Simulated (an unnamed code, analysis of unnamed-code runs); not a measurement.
# SiO2 (P3_221): V_O, q = +1, part 2 of 2

One charge state (+1) of a vacancy in SiO2 (P3_221), run in a cell of 72 host atoms with 1 O taken out.

unnamed code; plane-wave PAW DFT, PBE; relaxation and single points of a defect supercell at fixed charge in a uniform background.

So far: Starting point; Relaxing the atoms, PBE.

### 3. Levels and charges at this geometry

Level of this step: plane-wave PAW DFT, PBE; single point of a charged defect supercell on the structure relaxed with PBE; PAW set soft_1 (unnamed code).

This run also reports how far each state near the gap is spread, and the spin density at the nuclei.

Contents of qp1_M1.point/input.yaml:

```yaml
crystal:
  checkpoint: "../qp1_M1.relax_smeared.run"
  host: checkpoint
total_charge: 1
basis:
  ecutwfc: 420
  xc_grid: 2
hamiltonian:
  xc: pbe
  pseudopotentials: { kind: paw, paw: { folder: soft_1 } }
kpoints:
  mp_grid: { grid: [1, 1, 1] }
magnetization:
  spin_polarized: true
  initial_magnetization: 1
  spin_locking: { lock_magnetization: hard }
scf:
  occupations: { method: fermi_dirac, width: 0.01 }
  max_iter: 60
output:
  forces: true
  eigenvalues: true
  charged_corrections:
    epsilon: [2.49, 2.49, 2.52]
    static_epsilon: [4.63, 4.63, 4.85]
    defect_position: [0.292779, 0.42071, 0.436092]
  eigenstates: { localisation: true }
  populations: true
  efg: {}
checkpoint:
  read: "../qp1_M1.relax_smeared.run"
  write: "../qp1_M1.point.run"
  compress: false
  write_wavefunctions: false
  write_every: 100000
```

Launch:

```sh
dft run input.yaml --threads 4 --pin off --max-ram 11304MiB --backend cpu --events-out ev --progress --plain --runs-dir out
```

Numbers of over 12 decimals in the logs are rounded to 6 here.

Output:

```text
[...]
crystal.checkpoint: the structure is that of <dir>, a `relax` run, at its step 10: its result, under pbe at a charge of 1 e; 71 atoms read, 0 with a starting moment; crystal.structure_sha256 for this input is
[...]
Crystal: 71 atoms, lattice volume = 962.197 Å³
Basis set: ecut = 420 eV, 18793 PW (Γ), exchange–correlation on 144×144×150 points (8 copies of the dense FFT grid, shifted against one another)
Bands: 260, of which v1, the nominal top of the filled ones, is band 189 counted from 1 (188 counted from 0)
Symmetry: 1 space group operations
[...]
k-points: 1
[...]
Starting moments: Σ|m| = 1 μB on 71 of 71 sites; this step starts from the density that it was given
[...]
SCF iter   1: F=—  HF=-42010.604299 eV  |F-HF|=—  |Δ(HF+E_count)|=         —  Δρ=1.37e-6 (↑1.37e-6 ↓1.32e-6)  dr2=4.92e-8  dr2_m=3.53e-10  M=1.000 μB ∫|m|=1.040 μB  β_m=0.30  ethr=4.12e-11  ⟨swp⟩=4.0  Hψ=1238  notcnv=0
[...]
SCF iter   2: F=-42010.604299 eV  HF=-42010.604299 eV  |F-HF|=1.40e-8  |Δ(HF+E_count)|=   6.19e-9  Δρ=9.18e-7 (↑9.18e-7 ↓8.81e-7)  dr2=2.43e-8  dr2_m=2.18e-10  M=1.000 μB ∫|m|=1.040 μB  ethr=1.31e-11  ⟨swp⟩=3.0  Hψ=1173  notcnv=0
SCF 1 converged in 2 iterations: F = -42010.604299 eV  dr2 = 2.43e-8
[...]
SCF converged after 2 iterations
Magnetization: 1.0000 μB (189.0000 up, 188.0000 down)
Absolute magnetization: 1.0435 μB (∫|ρ↑−ρ↓|, with the PAW one-centre terms)
[...]
Per-site moments (μB) at R_I (Å): [(0.000666071, 0.666371), (-4.6666274930320805e-6, 0.669626), (0.00154026, 0.666600), [... 68 left out ...]
Free energy (F): -42010.604299 eV
[...]
Internal energy: -42010.604299 eV  (E = F + TS)
E sigma→0 (E₀):  -42010.604299 eV
Fermi energy:    3.200376 (↑ 4.700418, ↓ 2.918613) eV
[...]
--- Forces (eV/Å), atoms counted from 1 ---
  atom   1  Si     0.00124800    -0.00252987    -0.00169958
  atom   2  Si     0.00129047     0.00141308     0.00235239
  [... 1 atom left out ...]
  atom   4  O      0.00047066    -0.00198922     0.00478169
  [... 1 atom left out ...]
  atom   6  O     -0.00144849     0.00511046     0.00320471
  [... 3 atoms left out ...]
  atom  10  Si     0.00181929    -0.00289192    -0.00268128
  [... 3 atoms left out ...]
  atom  14  O     -0.00415068    -0.00028673    -0.00086459
  [... 1 atom left out ...]
  atom  16  O      0.00109584     0.00231314    -0.00086684
  [... 3 atoms left out ...]
  atom  20  Si    -0.00396614     0.00537710    -0.00313660
  [... 3 atoms left out ...]
  atom  24  O     -0.00171659     0.00459509     0.00558986
  [... 1 atom left out ...]
  atom  26  O      0.00228743     0.00110873     0.00089519
  [... 8 atoms left out ...]
  atom  35  O      0.00061416     0.00304596    -0.00016865
  [... 24 atoms left out ...]
  atom  60  O     -0.00186686     0.00352245     0.00143519
  [... 11 atoms left out ...]
  max |Σ_I F_I| component: 5.55e-5 eV/Å
--- PAW observables at the nuclei: V_zz in 10²¹ V/m², potentials from the cell's mean, atoms counted from 1 ---
  [... 6 lines on atoms farther from the defect left out ...]
  atom   4  O  V_zz =    +9.750070   η = 0.1051   by run symmetry: allowed
            electrostatic potential = -617.860811 V   contact ρ = 2158.203859 e/Å³   contact ρ_s (e/Å³): all electrons +0.445551, valence +0.526577
  [... 2 lines on atoms farther from the defect left out ...]
  atom   6  O  V_zz =   +10.468038   η = 0.1826   by run symmetry: allowed
[...]
atom  10  Si V_zz =    +5.509479   η = 0.1090   by run symmetry: allowed
[...]
atom  14  O  V_zz =   +10.269133   η = 0.3815   by run symmetry: allowed
[...]
atom  16  O  V_zz =   +10.383734   η = 0.3750   by run symmetry: allowed
[...]
atom  20  Si V_zz =    +5.671333   η = 0.2264   by run symmetry: allowed
[...]
atom  24  O  V_zz =   +10.459210   η = 0.2426   by run symmetry: allowed
[...]
atom  26  O  V_zz =   +10.328128   η = 0.1606   by run symmetry: allowed
[...]
atom  35  O  V_zz =    +9.821435   η = 0.1744   by run symmetry: allowed
[...]
atom  60  O  V_zz =    +9.784725   η = 0.2039   by run symmetry: allowed
[...]
F Makov-Payne    = n/a  (the rows are of the electrons' constant alone; dft place-levels tells what screens the charge)
[...]
--- Band table (eV) ---
[...]
--- Löwdin populations: 71 sites ---
  site symbol       q [e]    m [muB]
     0     Si      2.2612     0.0035
     1     Si      2.2640     0.0000
  [... 1 atom left out ...]
     3      O      6.7134     0.0665
  [... 1 atom left out ...]
     5      O      6.7222     0.0426
  [... 3 atoms left out ...]
     9     Si      2.4686     0.3169
  [... 3 atoms left out ...]
    13      O      6.7156     0.0655
  [... 1 atom left out ...]
    15      O      6.7258     0.0256
  [... 3 atoms left out ...]
    19     Si      2.4566     0.2808
  [... 3 atoms left out ...]
    23      O      6.7198     0.0439
  [... 1 atom left out ...]
    25      O      6.7193     0.0320
  [... 8 atoms left out ...]
    34      O      6.7546     0.0004
  [... 24 atoms left out ...]
    59      O      6.7565     0.0004
  [... 11 atoms left out ...]
  spilling = 0.013698 (of n_electrons = 377.000000)
```

The job ended after 15 s (4 threads of Arm Neoverse V1, shared host; peak memory 1.5 GiB; 59 s of CPU time).

States next to the filling edge at the first k-point, on the run's own zero (eigenstates.tsv). The participation number counts the atoms that a state is spread over, of 71; bands count from 0.

```csv
spin,band,energy (eV),occupation,participation,largest share on,share
down,182,1.782,1.00,21.2,O71,0.11
down,183,1.809,1.00,24.4,O23,0.09
down,184,1.841,1.00,20.0,O49,0.12
down,185,1.911,1.00,33.1,O61,0.06
down,186,1.922,1.00,30.9,O39,0.06
down,187,1.940,1.00,25.9,O33,0.08
down,188,3.896,0.00,5.4,Si10,0.29
down,189,7.730,0.00,12.7,Si10,0.21
down,190,7.766,0.00,25.7,Si20,0.15
down,191,9.285,0.00,36.7,Si20,0.07
down,192,9.469,0.00,42.2,Si10,0.06
up,183,1.806,1.00,23.8,O23,0.09
up,184,1.840,1.00,20.1,O49,0.12
up,185,1.908,1.00,33.3,O61,0.06
up,186,1.919,1.00,29.4,O39,0.07
up,187,1.938,1.00,25.9,O33,0.08
up,188,2.505,1.00,6.7,Si10,0.26
up,189,6.896,0.00,5.0,Si20,0.31
up,190,7.714,0.00,68.4,O23,0.02
up,191,9.067,0.00,20.3,Si20,0.12
up,192,9.190,0.00,14.1,Si10,0.16
up,193,9.503,0.00,43.8,Si20,0.06
```

Under PBE at the zone centre alone, the highest filled state is spin up, spread over 7 of 71 atoms, and the lowest empty one, 1.39 eV above it, is spin down, spread over 5 of 71 atoms.

Valence electrons by atom (Löwdin), nearest atoms first, with the excess over far atoms of the same element, which can also hold differences between inequivalent host sites (the log counts sites from 0):

```csv
atom,distance from the centre (Å),electrons,excess
Si20,1.59,2.457,0.193
Si10,1.67,2.469,0.205
O24,2.32,6.720,-0.032
O14,2.50,6.716,-0.036
O16,2.50,6.726,-0.026
O26,2.58,6.719,-0.032
O4,2.58,6.713,-0.038
O6,2.72,6.722,-0.029
```

The largest moments in the atoms' spheres: O4 0.05, O14 0.05, O24 0.03, O6 0.03, Si10 0.03, Si20 0.03 μB.

Contact couplings A = (2/3) μ0 ge μB gN μN ρs / (2S h), for each element's most abundant magnetic isotope:

| atom | isotope | distance from the centre (Å) | contact spin density (e/Å³) | A (MHz) |
| --- | --- | --- | --- | --- |
| Si10 | 29Si | 1.67 | 2.45 | -322.8 |
| Si20 | 29Si | 1.59 | 2.06 | -271.7 |
| O6 | 17O | 2.72 | 0.542 | -48.7 |
| O16 | 17O | 2.50 | 0.487 | -43.7 |
| O4 | 17O | 2.58 | 0.446 | -40.0 |
| O24 | 17O | 2.32 | 0.407 | -36.6 |
| O26 | 17O | 2.58 | 0.399 | -35.8 |
| O14 | 17O | 2.50 | 0.369 | -33.2 |
| Si3 | 29Si | 4.24 | 0.112 | -14.7 |
| Si45 | 29Si | 4.17 | 0.111 | -14.6 |

From the caveats of place-levels on the PBE run of this state at the zone centre alone, each cut to its opening words:

- charge +1 (1 μB): its only k-point is the zone centre, where a defect's energies can be off by tenths of an eV or more
- charge +1 (1 μB): its displacements don't fall off away from the defect: farther atoms stand 0.039 Å off the host's places
- charge +1 (1 μB): flagged: stability check not made

### 4. Results

| Property | Result |
| --- | --- |
| charge | +1 |
| total moment | 1.00 μB, locked in the input |
| energy gained in the first finished relaxation of this state as set up | 3.15 eV, from the randomly displaced start |
| largest displacement from the ideal sites | 0.40 Å |
| atoms nearest to the centre | Si 1.59, Si 1.67, O 2.32, O 2.50, O 2.50, O 2.58, O 2.58 Å |
| highest filled state at the first k-point | spin up, spread over 7 of 71 atoms |
| lowest empty state at the first k-point | 1.39 eV above it, spin down, spread over 5 of 71 atoms |
| largest contact hyperfine coupling | -323 MHz (29Si, Si10) |

**Reading.** At charge +1 the cell relaxes by 3.15 eV from its start (a figure that depends in part on that start) in its first finished relaxation; after the last one (PBE) atoms stand up to 0.40 Å from the ideal sites; at the first k-point the highest filled state is spread over 7 of 71 atoms and the lowest empty one lies 1.39 eV above it. place-levels (PBE) holds charge +1 at 1 μB, and puts (+2/+1) at 2.39 eV (no change of the lowest state) and (+1/0) at 0.41 eV (no change of the lowest state) above the valence top, with a gap of 5.68 eV. The energy fell by 3.147 eV from the randomly displaced start; against the sites as typed, O24 ends farthest off, by 0.40 Å, once the mean shift is taken out. Against a neutral run at the same places, place-levels reads the difference in charge as narrow (1.09 Å where it is widest against the cell, wide from 1.51 Å); the carrier so read can be that of either run. Keep in mind: sampling at the zone centre alone can move energies of charged and open-shell states by tenths of an eV or more in cells of this size; PBE makes the gap too small and tends to spread out bound carriers.

[Logs are printed without paths, hosts, clocks, repeated set-up lines and the standing remarks that a program may print on its own settings, such as how far it seeks lower states.]

[Hosts, paths, dates, database ids (printed as entryN), source tags and the programs' standing remarks are cut or masked in the printed files.]

[A defect's name tells the site on which it was built; relaxed atoms can leave that site.]

[For some hosts the program warned that the k-mesh of the response run may be too coarse for force constants and the static dielectric constant; such warnings are not shown here.]
